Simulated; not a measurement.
# Zr3N4 (R-3m): G0W0 under other settings

Aim: change settings of a G0W0 run on Zr3N4 (R-3m) and see what moves.

Program: an electronic-structure code. Level of theory: G0W0 on LDA, plane waves, PAW; PAW set soft_1. Results are calculated unless marked as measured.

Most raw output is cut from this account.

## (1) Set-up

It takes space group R-3m (No. 166, trigonal). The conventional cell has a = 3.435 Å, b = 3.435 Å, c = 25.352 Å, α = 90.00°, β = 90.00°, γ = 120.00°. Zr has 7 N at 2.05 to 2.60 Å nearest. Nearest to Zr lie 6 N at 2.29 Å. Nearest to N lie 6 Zr at 2.29 to 2.60 Å. Nearest to N lie 4 Zr at 2.05 to 2.28 Å. Farther neighbours and most contacts between anions are not listed.

Coordinates:

```cif
data_structure
_symmetry_space_group_name_H-M 'P 1'
_symmetry_Int_Tables_number 1
_cell_length_a 8.6803
_cell_length_b 8.6803
_cell_length_c 8.6803
_cell_angle_alpha 22.827
_cell_angle_beta 22.827
_cell_angle_gamma 22.827
_cell_volume 86.38
loop_
_atom_site_label
_atom_site_type_symbol
_atom_site_fract_x
_atom_site_fract_y
_atom_site_fract_z
_atom_site_occupancy
Zr1 Zr 0.22195 0.22195 0.22195 1
Zr2 Zr 0.77805 0.77805 0.77805 1
Zr3 Zr 0.00000 0.00000 0.00000 1
N4 N 0.62178 0.62178 0.62178 1
N5 N 0.86794 0.86794 0.86794 1
N6 N 0.13206 0.13206 0.13206 1
N7 N 0.37822 0.37822 0.37822 1
```

The cell and positions are those that the Materials Project relaxed with its own functionals (PBE, PBE+U or r2SCAN), kept fixed.

## (2) The base run: 4×4×4 mesh, 317 empty bands, screening to 138 eV, PAW set soft_1 files

G0W0 replaces the xc potential by the self-energy, built once from these orbitals. Only a window of levels is corrected, while the sums run over the empty bands that the input names. This step takes PAW set soft_1 files.

input.yaml reads:

```yaml
crystal:
  lattice:
    - [1.7177219876, 0.9917272519, 8.4506936434]
    - [-1.7177219876, 0.9917272519, 8.4506936434]
    - [0.0, -1.9834545038, 8.4506936434]
  atoms:
    - { symbol: Zr, position: [0.22195289, 0.22195289, 0.22195289] }
    - { symbol: Zr, position: [0.77804711, 0.77804711, 0.77804711] }
    - { symbol: Zr, position: [0.0, 0.0, 0.0] }
    - { symbol: "N", position: [0.62178125, 0.62178125, 0.62178125] }
    - { symbol: "N", position: [0.86793999, 0.86793999, 0.86793999] }
    - { symbol: "N", position: [0.13206001, 0.13206001, 0.13206001] }
    - { symbol: "N", position: [0.37821875, 0.37821875, 0.37821875] }
kpoints:
  mp_grid: { grid: [4, 4, 4] }
hamiltonian:
  xc: lda
  pseudopotentials: { kind: paw, paw: { folder: soft_1 }, xc_functional: pbe }
scf:
  occupations: { method: fixed }
gw:
  n_empty_bands: 317
  ecut_chi: 138
  qp_bands: [v2, c2]
  qp_kpoints: band_edges
  screening: { model: contour_deformation }
```

Run with:

```console
$ dft run input.yaml --threads 4 --pin off --max-ram 138240MiB --backend cuda --events-out ev --progress --plain --runs-dir out --devices 1 --max-vram 26GiB
```

Wall time 25 s (1 × NVIDIA H100 80GB HBM3 (shared by 3 runs) with 4 threads of AMD EPYC 7R13 (Zen 3), shared host); peak memory 1.4 GiB; 34 s of CPU time.

Numbers from this step:

* bands summed: 345
* RPA ε∞ on this mesh (eigenvalues): 9.503, 13.41, 13.41
* plane waves in the screening matrix: 329
* q-points in the mesh: 64
* G0W0 gap on the mesh: 1.606 eV
* k of the valence top: 0, 0, 0
* k of the conduction bottom: 0, -0.5, -0.5
* starting gap on the mesh: 1.029 eV
* Z at the valence top: 0.7434
* Z at the conduction bottom: 0.7697
* least direct G0W0 gap on the computed points: 1.792 eV

The gap on the mesh goes from 1.03 eV to 1.61 eV, a correction of +0.58 eV. Between the two edge states, bare exchange in place of the xc potential would open the gap by 7.44 eV, and correlation takes back 6.87 eV.

## (3) Variant: all filled levels at the zone centre

input.yaml: that of step 2 with these lines changed.

```diff
@@ -21,6 +21,6 @@
 gw:
-  n_empty_bands: 317
-  ecut_chi: 138
-  qp_bands: [v2, c2]
-  qp_kpoints: band_edges
+  n_empty_bands: 196
+  ecut_chi: 100
+  qp_bands: [lowest, c2]
+  qp_kpoints: [[0, 0, 0]]
   screening: { model: contour_deformation }
```

It took 19 s on 1 × NVIDIA H100 80GB HBM3 (shared by 3 runs) with 4 threads; peak memory 1.2 GiB; 31 s of CPU time.

Absolute levels on the run's own zero. QP, by row:

```
k index  band  KS (eV)  Sigma_x (eV)  Sigma_c (eV)  Vxc (eV)       Z  QP linearised (eV)  QP (eV)  source         doubts
      0     1   -35.21        -41.83         12.93    -28.34  0.6131              -35.78   -35.77    root               
      0     2   -34.46        -41.84         12.93    -28.29  0.6241              -35.09   -35.08    root               
      0     3   -34.41        -41.88          12.9    -28.35  0.6278              -35.05   -35.04    root               
      0     4    -13.5        -33.01         7.507    -24.87  0.6804              -14.14   -14.13    root               
      0     5   -13.05        -33.43         7.197    -25.52  0.6982              -13.78   -13.76    root               
      0     6   -13.05        -33.43         7.197    -25.52  0.6982              -13.78   -13.76    root               
      0     7   -12.92        -32.96          7.63    -24.63  0.7088              -13.65   -13.63    root               
      0     8   -12.44        -33.31         7.159    -25.42  0.7175              -13.19   -13.17    root               
      0     9   -12.44         -33.5          7.31    -25.44  0.7439              -13.22   -13.19    root               
      0    10   -12.44         -33.5          7.31    -25.44  0.7439              -13.22   -13.19    root               
      0    11   -12.38        -33.52          7.26    -25.52  0.7454              -13.16   -13.13    root               
      0    12   -12.38        -33.52          7.26    -25.52  0.7454              -13.16   -13.13    root               
      0    13   -0.723        -26.98         8.939    -17.68  0.5887              -1.086   -1.083    root  z_under_floor
      0    14   0.4008        -27.62         8.572    -18.57  0.6461             -0.0963   -0.083    root               
      0    15   0.5673        -27.71         8.343    -18.86  0.6577              0.0445   0.0591    root               
      0    16    1.639         -27.9         8.122    -19.21  0.6921               1.057    1.076    root               
      0    17    8.517        -20.27         4.325    -15.98  0.7019               8.552    8.552    root               
      0    18    9.057        -21.19         4.273    -17.02  0.6919               9.154    9.154    root               
      0    19    9.057        -21.19         4.273    -17.02  0.6919               9.154    9.154    root               
      0    20    9.787        -21.04         3.916    -17.22  0.7064               9.885    9.885    root               
      0    21    9.787        -21.04         3.916    -17.22  0.7064               9.885    9.885    root               
      0    22    10.22        -20.17         3.656     -16.6  0.7087                10.3     10.3    root               
      0    23     10.4        -20.65          3.52    -17.26  0.7173               10.52    10.52    root               
      0    24     10.4        -20.65          3.52    -17.26  0.7173               10.52    10.52    root               
      0    25    11.31        -20.07         3.443    -16.67  0.7152               11.35    11.35    root               
      0    26    12.83        -20.37         2.811    -17.72  0.7429               12.99    12.99    root               
      0    27    12.83        -20.37         2.811    -17.72  0.7429               12.99    12.99    root               
      0    28    13.97        -20.63         2.535    -18.37  0.7468               14.25    14.25    root               
      0    29    15.05        -10.44         -5.13    -16.46  0.7768               15.97    15.94    root               
      0    30    15.05        -10.44         -5.13    -16.46  0.7768               15.97    15.94    root
```

Against the base:

```
              setting        base       variant
          empty bands         317           196
screening cutoff (eV)         138           100
         levels asked    v2 to c2  lowest to c2
         points asked  band edges   [[0, 0, 0]]
```

## (4) Variant: larger pair-density box

input.yaml: that of step 3 with these lines changed.

```diff
@@ -23,4 +23,5 @@
   ecut_chi: 100
-  qp_bands: [lowest, c2]
-  qp_kpoints: [[0, 0, 0]]
+  qp_bands: [v2, c2]
+  qp_kpoints: band_edges
   screening: { model: contour_deformation }
+  ecutfock_ratio: 2
```

The job ended after 19 s (1 × NVIDIA H100 80GB HBM3 (shared by 3 runs) with 4 threads; peak memory 1.2 GiB; 23 s of CPU time).

The G0W0 gap on the mesh is 1.524 eV.

Against the base:

```
              setting  base  variant
          empty bands   317      196
screening cutoff (eV)   138      100
       ecutfock ratio     -        2
```

```
                                    quantity  variant   base
                    starting gap on the mesh    1.029  1.029
                        G0W0 gap on the mesh    1.524  1.606
least direct G0W0 gap on the computed points    1.695  1.792
                        Z at the valence top    0.747  0.743
                  Z at the conduction bottom    0.771  0.770
```

## (5) What came out

| Item | Value |
| --- | --- |
| base | 1.61 eV, 25 s |
| all filled levels at the zone centre | direct gap at the listed points 1.70 eV, 19 s |
| larger pair-density box | 1.52 eV, 19 s |

In words: All filled levels at the zone centre: only the listed points were computed; the least direct gap there is 1.70 eV, with empty bands, screening cutoff, levels asked and points asked changed against the base. Larger pair-density box: the gap moves by −0.08 eV. The variant differs from the base in empty bands, screening cutoff and ecutfock ratio together, so the change can't be laid to one of them. All runs here use a coarse mesh and modest cutoffs; they test settings and are not final values. The many-body steps are scalar-relativistic: spin-orbit coupling is not in them.

[Paths, hosts, dates, memory and timing lines, banners, echoed tables and standing remarks are left out of the program output.]

[Logs are printed without paths, hosts, clocks, repeated set-up lines and the standing remarks that a program may print on its own settings, such as how far it seeks lower states.]

[Runs of the session that timed out or met a known fault of the program may be left out.]

[Cells called generated may have been cut or substituted from an entry of the Crystallography Open Database or the Materials Project.]

[Hosts, paths, dates, database ids (printed as entryN), source tags and the programs' standing remarks are cut or masked in the printed files.]
